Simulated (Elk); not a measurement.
# SrCrO3: magnetism against strain along c

Wanted: the trend of the moments of SrCrO3 with strain along c.

Calculated with Elk 11.2.3 (patched build); PBEsol; all-electron APW+lo, Dirac cores, scalar-relativistic bands.

### Step 1. The starting structure

It takes space group Pm-3m (No. 221, cubic). The conventional cell has a = 3.893 Å, b = 3.893 Å, c = 3.893 Å, α = 90.00°, β = 90.00°, γ = 90.00°. Nearest to Sr lie 12 O at 2.75 Å. Nearest to Cr lie 6 O at 1.95 Å. Nearest to O lie 2 Cr at 1.95 Å and 4 Sr at 2.75 Å. Farther neighbours and most contacts between anions are not listed.

The cell comes from a database of computed structures and need not be the stable phase.

### Step 2. Factor 0.94, start ferro +

The series opens at one end, with each start in turn.

Lengths along c scale by the factor. Atoms keep their fractional places. The sphere radii are fixed at values that fit the tightest cell, so that all points share one basis rule.

The last three numbers of an atom's line are a seed field in its sphere. It points against the wanted moment and shrinks by the factor reducebf each loop.

The input, elk.in:

```
! muffin-tin radii typed in the species files (bohr): Sr 2.0972, Cr 1.9359, O 1.4519
tasks
  0

xctype
  22

rgkmax
  7.0

nempty
  12

swidth
  0.002

reducebf
  0.6

epsengy
  1e-05

maxscl
  100

lmaxi
  3

spinpol
  .true.

sppath
  './'

avec
  7.35708930730 0.00000000000 0.00000000000
  0.00000000000 7.35708930730 0.00000000000
  0.00000000000 0.00000000000 6.91566394886

atoms
  3
  'Sr.in'
  1
  0.5000000000 0.5000000000 0.5000000000   0.000000 0.000000 0.000000
  'Cr.in'
  1
  0.0000000000 0.0000000000 0.0000000000   0.000000 0.000000 -0.450000
  'O.in'
  3
  0.5000000000 0.0000000000 0.0000000000   0.000000 0.000000 0.000000
  0.0000000000 0.5000000000 0.0000000000   0.000000 0.000000 0.000000
  0.0000000000 0.0000000000 0.5000000000   0.000000 0.000000 0.000000

ngridk
  6 6 6
```

On the command line:

```sh
> OMP_NUM_THREADS=4 elk
```

Numbers of over 12 decimals in the logs are rounded to 6 here.

Output:

```text
Warning(gndstate): core states of species 1 leak from the muffin-tin :   0.6154796604E-03

--- INFO.OUT ---
┌─────────────────────────┐
│ Elk code version 11.2.3 │
└─────────────────────────┘

All units are atomic (Hartree, Bohr, etc.)

┌─────────────────────────────────────────────────┐
│ Ground-state run starting from atomic densities │
└─────────────────────────────────────────────────┘

Lattice vectors :
   7.357089307       0.000000000       0.000000000
   0.000000000       7.357089307       0.000000000
   0.000000000       0.000000000       6.915663949

Species : 1 (Sr)
 parameters loaded from : Sr.in
 name : strontium
 nuclear charge    :   -38.00000000
 electronic charge :    38.00000000
 atomic mass :    159721.4892
 muffin-tin radius :    2.097200000
 number of radial points in muffin-tin :   1193
 inner part over the whole radius :   0.9875491513E-02
 number on inner part of muffin-tin    :    842
 approximate nuclear radius :   0.8067967193E-04
 number of mesh points to nuclear radius :    420
 atomic positions (lattice), magnetic fields (Cartesian) :
  1 :   0.00000000  0.00000000  0.00000000    0.00000000  0.00000000  0.00000000

Species : 2 (Cr)
 parameters loaded from : Cr.in
 name : chromium
 nuclear charge    :   -24.00000000
 electronic charge :    24.00000000
 atomic mass :    94783.09202
 muffin-tin radius :    1.935900000
 number of radial points in muffin-tin :    993
 inner part over the whole radius :   0.9874620751E-02
 number on inner part of muffin-tin    :    695
 approximate nuclear radius :   0.6987106690E-04
 number of mesh points to nuclear radius :    333
 atomic positions (lattice), magnetic fields (Cartesian) :
  1 :   0.50000000  0.50000000  0.50000000    0.00000000  0.00000000 -0.45000000

Species : 3 (O)
 parameters loaded from : O.in
 name : oxygen
 nuclear charge    :   -8.000000000
 electronic charge :    8.000000000
 atomic mass :    29165.12205
 muffin-tin radius :    1.451900000
 number of radial points in muffin-tin :    593
 inner part over the whole radius :   0.9893959082E-02
 number on inner part of muffin-tin    :    405
 approximate nuclear radius :   0.5115538663E-04
 number of mesh points to nuclear radius :    175
 atomic positions (lattice), magnetic fields (Cartesian) :
  1 :   0.00000000  0.50000000  0.50000000    0.00000000  0.00000000  0.00000000
  2 :   0.50000000  0.00000000  0.50000000    0.00000000  0.00000000  0.00000000
  3 :   0.50000000  0.50000000  0.00000000    0.00000000  0.00000000  0.00000000

Total number of atoms per unit cell :    5
Total muffin-tin volume :    107.4888376
 ratio of muffin-tin to unit cell volume :   0.2871556916

Spin treatment :
 spin-polarised
 global magnetic field (Cartesian) :    0.000000000       0.000000000       0.000000000
 collinear magnetisation in z-direction

Number of Bravais lattice symmetries :   16
Number of crystal symmetries         :   16
Crystal has inversion symmetry
Real symmetric eigensolver will be used

k-point grid :      6     6     6
k-point offset :    0.000000000       0.000000000       0.000000000
k-point set is reduced with full crystal symmetry group
Total number of k-points :       40

Muffin-tin radius times maximum |G+k| :    7.000000000
 using average radius
Maximum |G+k| for APW functions       :    4.172229640
Maximum (1/2)|G+k|²                   :    8.703750082
Maximum |G| for potential and density :    12.00000000
Constant for pseudocharge density :    6
 order of it for each species :   13  13  13
 order of it for pair densities of each species (exact exchange by exxq0 0: 13) :   13  13   5
Radial integration step length :    1

G-vector grid sizes :     30    30    27
Number of G-vectors :    10839

Maximum angular momentum used for
 APW functions            :    8
 outer part of muffin-tin :    6
 inner part of muffin-tin :    3

Number of empty states         :     60
Total number of valence states :    164
Total number of core states    :     44

Third-order local-orbitals added for an l without core states : T
Total number of local-orbitals :     55

Exchange-correlation functional :     22     0     0
 PBEsol, Phys. Rev. Lett. 100, 136406 (2008)
 gradient requirement :    1
 generalised gradient approximation (GGA)

Smearing type :    3
 Fermi-Dirac
Smearing width :   0.2000000000E-02
Effective electronic temperature (K) :    631.5500496

Mixing type :    3
 Broyden mixing, J. Phys. A: Math. Gen. 17, L317 (1984)

Kohn-Sham potential initialised from atomic data

┌──────────────────────────────┐
│ Self-consistent loop started │
└──────────────────────────────┘

┌─────────────────┐
│ Loop number : 1 │
└─────────────────┘

Energies :
 Fermi                       :     0.334640
 sum of occupied eigenvalues :     -2592.7099587277
 electron kinetic            :      4553.6657852664
 core electron kinetic       :      4361.7346820530
 Coulomb                     :     -8831.2023397039
 Coulomb potential           :     -6922.7631560508
 nuclear-nuclear             :     -633.56271093627
 electron-nuclear            :     -9485.0171849850
 Hartree                     :      1287.3775562174
 Madelung                    :     -5369.8207616785
 xc potential                :     -223.53975624446
 xc effective B-field        :    -0.63952763702152E-01
 external B-field            :      0.000000
 exchange                    :     -171.57271126344
 correlation                 :     -4.365127
 electron entropic           :    -0.78353755564627E-03
 total energy                :     -4453.4751760610
 (external B-field energy excluded from total)

Density of states at Fermi energy :    59.62836875
 (states/Hartree/unit cell)

Estimated indirect band gap :   0.7323877073E-03
 from k-point 7 to k-point 17
Estimated direct band gap   :   0.2821109828E-02
 at k-point 17

Charges :
 core                        :    44.00000000
 valence                     :    42.00000000
 interstitial                :    9.083993179
 muffin-tins (core leakage)
  species : 1 (Sr)
   atom 1                    :    34.92815205     (  0.6293845047E-03)
  species : 2 (Cr)
   atom 1                    :    20.19106727     ( -0.2035795585E-06)
  species : 3 (O)
   atom 1                    :    7.245969279     (  0.4222911554E-06)
   atom 2                    :    7.245969279     (  0.4222911554E-06)
   atom 3                    :    7.304848939     (  0.4236055751E-06)
 total in muffin-tins        :    76.91600682
 total calculated charge     :    85.99916382
 total charge                :    86.00000000
 error                       :   0.8361836043E-03

Moments :
 interstitial                :   0.3866187367
 muffin-tins
  species : 1 (Sr)
   atom 1                    :   0.1203793610E-01
  species : 2 (Cr)
   atom 1                    :    1.459075646
  species : 3 (O)
   atom 1                    :   0.1850298626E-01
   atom 2                    :   0.1850298626E-01
   atom 3                    :   0.1216652298E-01
 total in muffin-tins        :    1.520286078
 total moment                :    1.906904815

[... earlier loops left out ...]

┌──────────────────┐
│ Loop number : 21 │
└──────────────────┘

Energies :
 Fermi                       :     0.328301
 sum of occupied eigenvalues :     -2585.8774681691
 electron kinetic            :      4559.3644639070
 core electron kinetic       :      4361.4421520248
 Coulomb                     :     -8836.4234251148
 Coulomb potential           :     -6914.6623600891
 nuclear-nuclear             :     -633.56271093627
 electron-nuclear            :     -9503.5970271102
 Hartree                     :      1300.7363129316
 Madelung                    :     -5379.0922450703
 xc potential                :     -230.51264719116
 xc effective B-field        :    -0.66924689398355E-01
 external B-field            :      0.000000
 exchange                    :     -171.59052225779
 correlation                 :     -4.387774
 electron entropic           :    -0.12976867845629E-02
 total energy                :     -4453.0385553618
 (external B-field energy excluded from total)

Density of states at Fermi energy :    107.2033559
 (states/Hartree/unit cell)

Estimated indirect band gap :   0.4686215138E-03
 from k-point 24 to k-point 4
Estimated direct band gap   :   0.1568912006E-02
 at k-point 25

Charges :
 core                        :    44.00000000
 valence                     :    42.00000000
 interstitial                :    9.376720787
 muffin-tins (core leakage)
  species : 1 (Sr)
   atom 1                    :    35.03192570     (  0.6154796604E-03)
  species : 2 (Cr)
   atom 1                    :    21.57258713     ( -0.2040959757E-06)
  species : 3 (O)
   atom 1                    :    6.661983556     (  0.4325649448E-06)
   atom 2                    :    6.661983556     (  0.4325649448E-06)
   atom 3                    :    6.694799279     (  0.4358365795E-06)
 total in muffin-tins        :    76.62327921
 total calculated charge     :    85.99925016
 total charge                :    86.00000000
 error                       :   0.7498398956E-03

Moments :
 interstitial                :   0.2020291058
 muffin-tins
  species : 1 (Sr)
   atom 1                    :   0.1374752299E-02
  species : 2 (Cr)
   atom 1                    :    1.586261694
  species : 3 (O)
   atom 1                    :   0.5385618487E-01
   atom 2                    :   0.5385618487E-01
   atom 3                    :  -0.2455929897E-01
 total in muffin-tins        :    1.670789517
 total moment                :    1.872818623

┌──────────────────────────────┐
│ Self-consistent loop stopped │
└──────────────────────────────┘

Warning : core states of species 1 leak from the muffin-tin :   0.6154796604E-03

Wrote STATE.OUT
```

Run time: 3.1 min. Hardware: 4 threads of Arm Neoverse V2, shared host; peak memory 0.42 GiB; 12 min of CPU time.

Spin moment in the muffin-tin sphere by atom:

```csv
atom,spin moment in the muffin-tin sphere (μB)
Sr1,0.00
Cr2,1.59
O3,0.05
O4,0.05
O5,-0.02
```

Numbers from this step:

```yaml
density_of_states_at_the_fermi_level: 3.940 states/eV/cell
moment_between_the_spheres: 0.2020 μB
magnetization: 1.873 μB
final_state: ferromagnetic
```

After 21 cycles the largest moment stands at 1.59 μB.

### Step 3. Factor 0.94, start no spin polarisation

Changes to elk.in since step 2:

```diff
@@ -16,5 +16,2 @@
 
-reducebf
-  0.6
-
 epsengy
@@ -27,5 +24,2 @@
   3
-
-spinpol
-  .true.
 
@@ -46,3 +40,3 @@
   1
-  0.0000000000 0.0000000000 0.0000000000   0.000000 0.000000 -0.450000
+  0.0000000000 0.0000000000 0.0000000000   0.000000 0.000000 0.000000
   'O.in'
```

On the command line:

```sh
> OMP_NUM_THREADS=4 elk
```

Output:

```text
Warning(gndstate): core states of species 1 leak from the muffin-tin :   0.6153023232E-03

--- INFO.OUT ---
┌─────────────────────────┐
│ Elk code version 11.2.3 │
└─────────────────────────┘

All units are atomic (Hartree, Bohr, etc.)

┌─────────────────────────────────────────────────┐
│ Ground-state run starting from atomic densities │
└─────────────────────────────────────────────────┘

Lattice vectors :
   7.357089307       0.000000000       0.000000000
   0.000000000       7.357089307       0.000000000
[...]
species : 3 (O)
   atom 1                    :    6.653528326     (  0.4318908260E-06)
   atom 2                    :    6.653528326     (  0.4318908260E-06)
   atom 3                    :    6.689063810     (  0.4351917853E-06)
 total in muffin-tins        :    76.60880755
 total calculated charge     :    85.99924206
 total charge                :    86.00000000
 error                       :   0.7579406280E-03

┌──────────────────────────────┐
│ Self-consistent loop stopped │
└──────────────────────────────┘

Warning : core states of species 1 leak from the muffin-tin :   0.6153023232E-03

Wrote STATE.OUT

[key lines of the parts left out:]
total energy                :     -4453.0346888557
```

Wall time 31 s (4 threads); peak memory 0.18 GiB.

This step gave:

| Property | Result |
| --- | --- |
| density of states at the Fermi level | 4.738 states/eV/cell |
| final state | non-magnetic (no spin polarisation) |

It lies 105 meV a seeded atom over the parallel start.

### Step 4. Factor 1.06, start ferro +

The other end of the series.

Changes to elk.in since step 3:

```diff
@@ -16,2 +16,5 @@
 
+reducebf
+  0.6
+
 epsengy
@@ -25,2 +28,5 @@
 
+spinpol
+  .true.
+
 sppath
@@ -31,3 +37,3 @@
   0.00000000000 7.35708930730 0.00000000000
-  0.00000000000 0.00000000000 6.91566394886
+  0.00000000000 0.00000000000 7.79851466574
 
@@ -40,3 +46,3 @@
   1
-  0.0000000000 0.0000000000 0.0000000000   0.000000 0.000000 0.000000
+  0.0000000000 0.0000000000 0.0000000000   0.000000 0.000000 -0.450000
   'O.in'
```

On the command line:

```sh
> OMP_NUM_THREADS=4 elk
```

Output:

```text
Warning(gndstate): core states of species 1 leak from the muffin-tin :   0.6130172731E-03

--- INFO.OUT ---
┌─────────────────────────┐
│ Elk code version 11.2.3 │
└─────────────────────────┘

All units are atomic (Hartree, Bohr, etc.)

┌─────────────────────────────────────────────────┐
│ Ground-state run starting from atomic densities │
└─────────────────────────────────────────────────┘

Lattice vectors :
   7.357089307       0.000000000       0.000000000
   0.000000000       7.357089307       0.000000000
[...]
Moments :
 interstitial                :   0.2136742059
 muffin-tins
  species : 1 (Sr)
   atom 1                    :   0.7358718621E-03
  species : 2 (Cr)
   atom 1                    :    1.783900676
  species : 3 (O)
   atom 1                    :  -0.1871688708E-01
   atom 2                    :  -0.1871688708E-01
   atom 3                    :   0.3809002551E-01
 total in muffin-tins        :    1.785292799
 total moment                :    1.998967005

┌──────────────────────────────┐
│ Self-consistent loop stopped │
└──────────────────────────────┘

Warning : core states of species 1 leak from the muffin-tin :   0.6130172731E-03

Wrote STATE.OUT

[key lines of the parts left out:]
total energy                :     -4453.0201698429
```

It took 3.1 min on 4 threads; peak memory 0.43 GiB.

Numbers from this step:

| Item | Value |
| --- | --- |
| density of states at the Fermi level | 3.875 states/eV/cell |
| moment between the spheres | 0.2137 μB |
| magnetization | 1.999 μB |
| final state | ferromagnetic |
| largest moment | 1.784 μB |

After 21 cycles the largest moment stands at 1.78 μB.

### Step 5. All points

The largest sphere moment, ferro + by c axis:

```csv
c axis (factor),"largest sphere moment, ferro + (μB)"
0.9400,1.59
0.9700,1.66
1.0000,1.73
1.0300,1.76
1.0600,1.78
```

Energy less that of the parallel start, no spin polarisation against c axis:

```csv
c axis (factor),"energy less that of the parallel start, no spin polarisation (meV a seeded atom)"
0.9400,105
0.9700,146
1.0000,192
1.0300,223
1.0600,247
```

### Step 6. Results

| Property | Result |
| --- | --- |
| moment, parallel start | 1.59 to 1.78 μB |
| states met from spin-polarised starts | ferromagnetic |

**Reading.** The moment of the parallel start goes from 1.59 μB at 0.94 to 1.78 μB at 1.06. The spinless run goes from 105 to 247 meV a seeded atom against the parallel start. With a GGA and lmaxo under 10 this build's totals carry angular errors that reach some ten meV an atom in oxides, so smaller differences are in doubt.

[Logs and program files are shortened in this print: banners, set-up blocks, solver, clock and traceback lines can be left out without a mark of their own.]

[Logs are printed without paths, hosts, clocks, repeated set-up lines and the standing remarks that a program may print on its own settings, such as how far it seeks lower states.]

[Hosts, paths, dates, database ids (printed as entryN), source tags and the programs' standing remarks are cut or masked in the printed files.]

[Where a cell is said to come from a database of computed structures, the database is the Materials Project.]
